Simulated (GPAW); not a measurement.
Two runs on CsGeCl3 (R3m).

```
Cs Ge Cl
1.0
     3.84682    2.22096    3.17830
    -3.84682    2.22096    3.17830
     0.00000   -4.44192    3.17830
Cs Ge Cl
1 1 3
Direct
  0.99840 0.99840 0.99840
  0.51553 0.51553 0.51553
  0.49671 0.49671 0.94864
  0.49671 0.94864 0.49671
  0.94864 0.49671 0.49671
```

The cell and positions are those that the Materials Project relaxed with its own functionals (PBE, PBE+U or r2SCAN), kept fixed. Spin-orbit coupling is left out unless a run names it.

The first (GPAW, G0W0 on LDA, PAW, 2×2×2 mesh, 254 bands, screening to 78 eV, Godby-Needs plasmon pole) moved the gap on the mesh from 1.95 eV to 3.47 eV.

Question: What gap does the second give (GPAW, G0W0 on LDA, PAW, 2×2×2 mesh, 254 bands, screening to 78 eV, full frequency, Hilbert transform)?

3.40 eV, that is −0.06 eV from the first. These two treatments agree here; that need not hold for other pole counts or grids.

These stock PAW sets were not made for GW; the filled d or f shell of Ge lies in the frozen core, which bears on start and correction.

In the G0W0 run levels were corrected at 2 k points alone, so a gap called «on the mesh» is the least over those, and an edge elsewhere would be missed.

Measured cost of this study's runs, whether or not they are used above (GPAW, LDA, CsGeCl3, 5 atoms, cutoff 450 eV), all on 4 MPI ranks of Arm Neoverse V2, shared host:

| run | k-mesh | bands | screening cutoff | frequencies | wall time |
| --- | --- | --- | --- | --- | --- |
| SCF | 4×4×4 | – | – | – | 11 s |
| states at fixed density | 2×2×2 | 558 | – | – | 45 s |
| G0W0 | 2×2×2 | 254 | 78 eV | plasmon pole | 24 s |
| G0W0 | 2×2×2 | 254 | 78 eV | full frequency | 1.9 min |

Each time is that of one step. Some steps read the files of earlier runs, which need not all be listed here.

[Paths, hosts, dates, memory and timing lines, banners, echoed tables and standing remarks are left out of the program output.]

[Logs are printed without paths, hosts, clocks, repeated set-up lines and the standing remarks that a program may print on its own settings, such as how far it seeks lower states.]

[Runs of the session that timed out or met a known fault of the program may be left out.]

[Hosts, paths, dates, database ids (printed as entryN), source tags and the programs' standing remarks are cut or masked in the printed files.]
